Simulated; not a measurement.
# H_i (bond centre, by F) (−1) in a 64-atom cell of LiNbF6 (R-3), part 2 of 2

Wanted: the geometry of H_i (bond centre, by F) at charge −1 in LiNbF6 (R-3), and the states that it brings. We take a cell of 64 host atoms with 1 H put in.

Plane-wave PAW DFT, PBEsol; relaxation and single points of a defect supercell at fixed charge in a uniform background.

So far: Set-up; Geometry, PBEsol.

In doubt: warnings of the run leave room for a lower electronic state (step 2), so energies may not be the lowest and differences between runs may mislead.

### Step 2. Geometry, PBEsol (continued)

Level of this step: plane-wave PAW DFT, PBEsol; relaxation of all atoms of a defect supercell at fixed charge in a uniform background.

The steps of the relaxation:

| step | energy less that of the first step (eV) | largest force component (eV/Å) |
| --- | --- | --- |
| 1 | 0.0000 | 38.2547 |
| 2 | -9.9018 | 11.9761 |
| 3 | -12.6676 | 4.6513 |
| 4 | -13.4691 | 1.0895 |
| 5 | -14.0276 | 2.6452 |
| 6 | -14.6957 | 1.7871 |
| 7 | -15.2995 | 0.9649 |
| 8 | -15.5813 | 0.2155 |
| 9 | -15.6065 | 0.4893 |
| 10 | -15.6308 | 0.1065 |
| 11 | -15.6325 | 0.0564 |
| 12 | -15.6333 | 0.0063 |
| 13 | -15.6292 | 0.2507 |
| 14 | -15.6357 | 0.0792 |
| 15 | -15.6370 | 0.1285 |
| 16 | -15.6389 | 0.0541 |
| 17 | -15.6404 | 0.0204 |
| 18 | -15.6409 | 0.0374 |
| 19 | -15.6410 | 0.0183 |

Relaxation step 13 was tried and not accepted.

The atoms that moved most (Å, from the sites as typed, ahead of the random displacement, the mean shift of all atoms taken out):

| atom | dx | dy | dz | length |
| --- | --- | --- | --- | --- |
| H65 | 0.514 | -1.154 | 0.086 | 1.266 |
| F30 | -0.375 | 0.253 | -0.143 | 0.474 |
| F12 | 0.217 | 0.178 | -0.368 | 0.463 |
| F48 | 0.127 | 0.374 | 0.224 | 0.454 |
| Li33 | -0.163 | -0.084 | 0.133 | 0.227 |
| F32 | -0.162 | 0.017 | 0.154 | 0.224 |
| Li49 | -0.011 | -0.179 | -0.127 | 0.220 |
| Li17 | 0.149 | -0.087 | 0.129 | 0.216 |

The largest force component ends at 0.0183 eV/Å, within the tolerance of 0.02 eV/Å. The energy fell by 15.64 eV, counted from the randomly displaced start.

Neighbours of H65 at the end:

| atom | distance (Å) |
| --- | --- |
| Nb58 | 1.757 |
| F30 | 2.167 |
| F12 | 2.170 |
| F48 | 2.177 |
| F11 | 3.032 |
| F47 | 3.039 |
| F29 | 3.050 |
| Li9 | 3.140 |
| Li41 | 3.156 |
| Li25 | 3.159 |

### Step 3. Levels and charges at this geometry

The relaxed structure is kept and the sampling changed to a 2×2×2 shifted mesh. This run also reports how far each state near the gap is spread.

The sampling is now a 2×2×2 shifted mesh.

The input, qm1.point/input.yaml:

```yaml
crystal:
  checkpoint: "../qm1.relax.run"
  host: checkpoint
total_charge: -1
basis:
  ecutwfc: 420
  xc_grid: 2
hamiltonian:
  xc: pbesol
kpoints:
  mp_grid: { grid: [2, 2, 2], shift: [0.5, 0.5, 0.5] }
scf:
  occupations: { method: fermi_dirac, width: 0.01 }
  max_iter: 100
output:
  forces: true
  eigenvalues: true
  charged_corrections:
    epsilon: 2.11
    static_epsilon: 6.37
    defect_position: [0.438312, 0.532035, 0.590887]
  eigenstates: { localisation: true }
  populations: true
  band_densities: [{ bands: [v1, v1] }, { bands: [c1, c1] }]
  write_density: true
  write_potential: true
  volumetric_format: npy
checkpoint:
  read: "../qm1.relax.run"
  write: "../qm1.point.run"
  compress: false
  write_wavefunctions: false
  write_every: 100000
```

On the command line:

```bash
$ dft run input.yaml --threads 4 --pin off --max-ram 7536MiB --backend cpu --events-out ev --progress --plain --runs-dir out
```

Numbers of over 12 decimals in the logs are rounded to 6 here.

Log:

```text
[...]
crystal.checkpoint: the structure is that of <dir>, a `relax` run, at its step 19: its result, under pbesol at a charge of -1 e; 65 atoms read, 0 with a starting moment; crystal.structure_sha256 for this input is
[...]
Crystal: 65 atoms, lattice volume = 972.017 Å³
Basis set: ecut = 420 eV, 18907 PW (Γ), exchange–correlation on 150×150×150 points (8 copies of the dense FFT grid, shifted against one another)
Bands: 298, of which v1, the nominal top of the filled ones, is band 233 counted from 1 (232 counted from 0)
Symmetry: 1 space group operations
[...]
k-points: 4 of 8 (time reversal used)
[...]
iter 1 solved again at ethr=2.34e-7 eV; its pass at ethr=3.10e-3 eV (dr2=1.09e-3 eV) is discarded
[...]
SCF iter   6: F=-76086.808264 eV  HF=-76086.808264 eV  |F-HF|=4.00e-9  |Δ(HF+E_count)|=   9.72e-9  Δρ=9.43e-7  dr2=9.86e-9  ethr=2.15e-11  ⟨swp⟩=8.8  Hψ=6608  notcnv=0
SCF 1 converged in 6 iterations: F = -76086.808264 eV  dr2 = 9.86e-9
[...]
SCF converged after 6 iterations
Free energy (F): -76086.808264 eV
[...]
Internal energy: -76086.808264 eV  (E = F + TS)
E sigma→0 (E₀):  -76086.808264 eV
Fermi energy:    3.355459 eV
[...]
--- Forces (eV/Å), atoms counted from 1 ---
  atom   1  Li     0.00005088     0.00039174    -0.00036895
  atom   2  Nb    -0.00565880     0.00029396     0.00105711
  [... 9 atoms left out ...]
  atom  12  F      0.00275173    -0.00207829    -0.00897069
  [... 8 atoms left out ...]
  atom  21  F      0.00070188    -0.00158439     0.00370443
  [... 3 atoms left out ...]
  atom  25  Li    -0.00153850    -0.00291045     0.00154855
  [... 3 atoms left out ...]
  atom  29  F     -0.00503152     0.00261171     0.00004513
  atom  30  F     -0.00775009     0.00701446     0.00705988
  [... 4 atoms left out ...]
  atom  35  F      0.00355169    -0.00742454    -0.00606506
  [... 12 atoms left out ...]
  atom  48  F     -0.00873083    -0.01406564    -0.00184404
  [... 6 atoms left out ...]
  atom  55  F     -0.00480395    -0.00000426     0.00566228
  [... 2 atoms left out ...]
  atom  58  Nb    -0.00476336     0.01474554    -0.00525544
  [... 6 atoms left out ...]
  atom  65  H      0.01965412     0.00090358     0.01053335
  max |Σ_I F_I| component: 1.52e-5 eV/Å
--- Charged-cell corrections in eV (Makov–Payne, q = -1.000 e, ε = 2.110 of the electrons, 6.370 with the ions) ---
[...]
E_corr1          = +0.994919  (monopole, q²α_M/2εL)
  F Makov-Payne    = n/a  (the rows are of the electrons' constant alone; dft place-levels tells what screens the charge)
[...]
--- Band table (eV) ---
[...]
[... further k-points left out ...]
--- Löwdin populations: 65 sites ---
  site symbol       q [e]
     0     Li      2.2427
     1     Nb     11.0875
  [... 9 atoms left out ...]
    11      F      7.4720
  [... 8 atoms left out ...]
    20      F      7.5095
  [... 3 atoms left out ...]
    24     Li      2.2453
  [... 3 atoms left out ...]
    28      F      7.4023
    29      F      7.4720
  [... 4 atoms left out ...]
    34      F      7.5102
  [... 12 atoms left out ...]
    47      F      7.4721
  [... 6 atoms left out ...]
    54      F      7.5097
  [... 2 atoms left out ...]
    57     Nb     11.2966
  [... 6 atoms left out ...]
    64      H      1.1438
  spilling = 0.004385 (of n_electrons = 466.000000)
--- Band densities, each state counted as filled ---
  window                                       electrons  max residual (eV)  cut levels
  bands: [v1, v1]                               2.000000             3.4e-9           0
  bands: [c1, c1]                               2.000000             8.9e-5           0
```

The job ended after 2.6 min (4 threads of Arm Neoverse N1, shared host; peak memory 5 GiB; 10 min of CPU time).

Reading the cycles: dr2 is the Hartree energy of the density residual (eV), the measure of convergence; HF is the Harris–Foulkes estimate of the energy, which meets the free energy F at convergence.

Under PBEsol at a 2×2×2 shifted mesh the largest force component on this structure is 0.02 eV/Å.

States next to the filling edge at the first k-point, on the run's own zero (eigenstates.tsv). The participation number counts the atoms that a state is spread over, of 65; bands count from 0.

| spin | band | energy (eV) | occupation | participation | largest share on | share |
| --- | --- | --- | --- | --- | --- | --- |
| both | 227 | -0.309 | 2.00 | 6.3 | F35 | 0.22 |
| both | 228 | -0.299 | 2.00 | 6.3 | F55 | 0.24 |
| both | 229 | 0.008 | 2.00 | 4.6 | F55 | 0.31 |
| both | 230 | 0.015 | 2.00 | 4.7 | F35 | 0.35 |
| both | 231 | 0.059 | 2.00 | 4.9 | F35 | 0.27 |
| both | 232 | 2.445 | 2.00 | 3.1 | H65 | 0.53 |
| both | 233 | 4.265 | 0.00 | 11.0 | Nb18 | 0.18 |
| both | 234 | 4.270 | 0.00 | 10.4 | Nb50 | 0.21 |
| both | 235 | 4.275 | 0.00 | 10.3 | Nb18 | 0.20 |
| both | 236 | 4.320 | 0.00 | 13.4 | Nb42 | 0.13 |
| both | 237 | 4.337 | 0.00 | 8.9 | Nb50 | 0.22 |

Under PBEsol at the first k-point of a 2×2×2 shifted mesh, the highest filled state is spread over 3 of 65 atoms, and the lowest empty one, 1.82 eV above it, is spread over 11 of 65 atoms.

Löwdin populations of the atoms near the centre, and their excess over far atoms of the same element, which can also hold differences between inequivalent host sites (the log counts sites from 0):

| atom | distance from the centre (Å) | electrons | excess |
| --- | --- | --- | --- |
| Nb58 | 0.88 | 11.297 | 0.217 |
| F30 | 1.26 | 7.472 | 0.062 |
| H65 | 1.27 | 1.144 | - |
| F48 | 2.16 | 7.472 | 0.062 |
| F55 | 2.27 | 7.510 | 0.100 |
| F12 | 2.27 | 7.472 | 0.062 |
| F21 | 2.35 | 7.509 | 0.100 |
| F35 | 2.85 | 7.510 | 0.101 |

Smooth density of the highest filled band in the bc plane at fractional x = 0.438, through the centre, with atoms of F and H within 0.45 Å of it.

Ten steps, logarithmic in the rise over the least value, from '_' (0.00 × 1e-1 Å⁻³) to '@' (9.73 × 1e-1 Å⁻³), each cell a mean:
```
______________________________________________________________
______________________________________________________________
______________________________________________________________
__________________....::....__________________________________
________________..::--====--::..______________________________
__________________::==**####++--..____________________________
__________________..--**@@@@%%++--..__________________________
____________________..==##@@@@##==..__________________________
__________________::::..==##%%##++::__________________________
__________________..--::..--++**--____________________________
__________________::====....--====--::________________________
__________________..----::..--======::____..__________________
______________________....____________________________________
______________________________________________________________
__________________________________..::________________________
__________________________________..::..______________________
______________________________________________________________
______________________________________________________________
______________________________________________________________
______________________________________________________________
______________________________________________________________
______________________________________________________________
______________________________________________________________
______________________________________________________________
```
Columns run along b (11.1 Å), rows up along c (11.1 Å). Atoms in or near the plane, at fractional coordinates: F at (0.37, 0.12), F at (0.35, 0.59), F at (0.87, 0.12), F at (0.87, 0.62), H at (0.43, 0.71).

Smooth density of the lowest empty band in the bc plane at fractional x = 0.438, through the centre, with atoms of F and H within 0.45 Å of it.

Ten steps, logarithmic in the rise over the least value, from '0' (0.00 Å⁻³) to '9' (0.13 Å⁻³), each cell a mean:
```
5788520000001367745531000000246
5334421000000124314431000000024
1110000000000000001211000000001
0133000000000000001210000000000
0022100000000000000220000000000
0001000000000000000000000000000
0000000000000000000000000000000
0000000000000000000000001110010
2000000000000000000000001231122
3200000000000000000000000011123
4320000000000000000000000000024
7775200000000000000000000000257
7677410000000000000000000000146
4235420000000000000000000000013
1011110000000000000000000000000
0012100000000000000000000000000
0011100000000000000000000000000
0000000000000000000000000000000
0000000000000000000000000000000
0011000012101220000000000000122
4123210013431454100000001210245
7412210012441477510110001342157
9742100000111269832100000121127
8996300000001479855410000000344
```
Columns run along b (11.1 Å), rows up along c (11.1 Å). Atoms in or near the plane, at fractional coordinates: F at (0.37, 0.12), F at (0.35, 0.59), F at (0.87, 0.12), F at (0.87, 0.62), H at (0.43, 0.71).

Valence density in the bc plane at fractional x = 0.438, through the centre, with atoms of F and H within 0.45 Å of it. It is the smooth field of the valence electrons, not physical close to the nuclei.

Ten steps, logarithmic in the rise over the least value, from '0' (0.0 e/Å³) to '9' (4.7 e/Å³), each cell a mean:
```
7875321000001236886421100001234
4665321000000124566421000000012
4687531000000013578642100000001
2578742000000001468863100000000
0246642100122110135653100000000
0012321001234421012332100000000
1111111111246753100011112211001
3332101233335664321100124553212
4565311256654565433321135897533
6677531258986678755543124799766
8866531136997689976664212477768
9975421013566568986554210134457
7875321000123335775432210001235
5665321000001124566421100000012
4687531000000013678631100000002
2578742000000001468752100000000
1246542000000000135542100000000
0012321000000000012221100000000
1111110112210001111100112211001
2343100134542112333210124553212
4566421146886433466531125787533
6678641125898656667752114799756
8766642113577678876653101467768
9975432100234568986543100134457
```
Columns run along b (11.1 Å), rows up along c (11.1 Å). Atoms in or near the plane, at fractional coordinates: F at (0.37, 0.12), F at (0.35, 0.59), F at (0.87, 0.12), F at (0.87, 0.62), H at (0.43, 0.71).

### Step 4. Results

| Item | Value |
| --- | --- |
| charge | −1 |
| total moment | none, the run has no spin polarisation |
| energy gained in the first finished relaxation of this state as set up | 15.64 eV, from the start as set up |
| largest displacement from the places given at the start | 1.27 Å |
| neighbours of H65 | Nb 1.76, F 2.17, F 2.17, F 2.18, F 3.03, F 3.04, F 3.05 Å |
| highest filled state at the first k-point | spread over 3 of 65 atoms |
| lowest empty state at the first k-point | 1.82 eV above it, spread over 11 of 65 atoms |

In words: At charge −1 the cell relaxes by 15.64 eV from its start (a figure that depends in part on that start) in its first finished relaxation; after the last one (PBEsol) atoms stand up to 1.27 Å from the places given at the start; at the first k-point the highest filled state is spread over 3 of 65 atoms and the lowest empty one lies 1.82 eV above it. The energy fell by 15.641 eV from the randomly displaced start; against the sites as typed, H65 ends farthest off, by 1.27 Å, once the mean shift is taken out. H65 ends 1.27 Å from where it was put, so the defect's name tells the start alone. Atoms in the farther half of the cell moved by 0.11 Å (median): the host may distort by itself, the coarse k-points may move its atoms, or the cell is too small for the defect's strain, so these moves and energies may not be those of an isolated defect. What this leaves open: PBEsol makes the gap too small and tends to spread out bound carriers.

[Logs are printed without paths, hosts, clocks, repeated set-up lines and the standing remarks that a program may print on its own settings, such as how far it seeks lower states.]

[Hosts, paths, dates, database ids (printed as entryN), source tags and the programs' standing remarks are cut or masked in the printed files.]

[A defect's name tells the site on which it was built; relaxed atoms can leave that site.]

[For some hosts the program warned that the k-mesh of the response run may be too coarse for force constants and the static dielectric constant; such warnings are not shown here.]
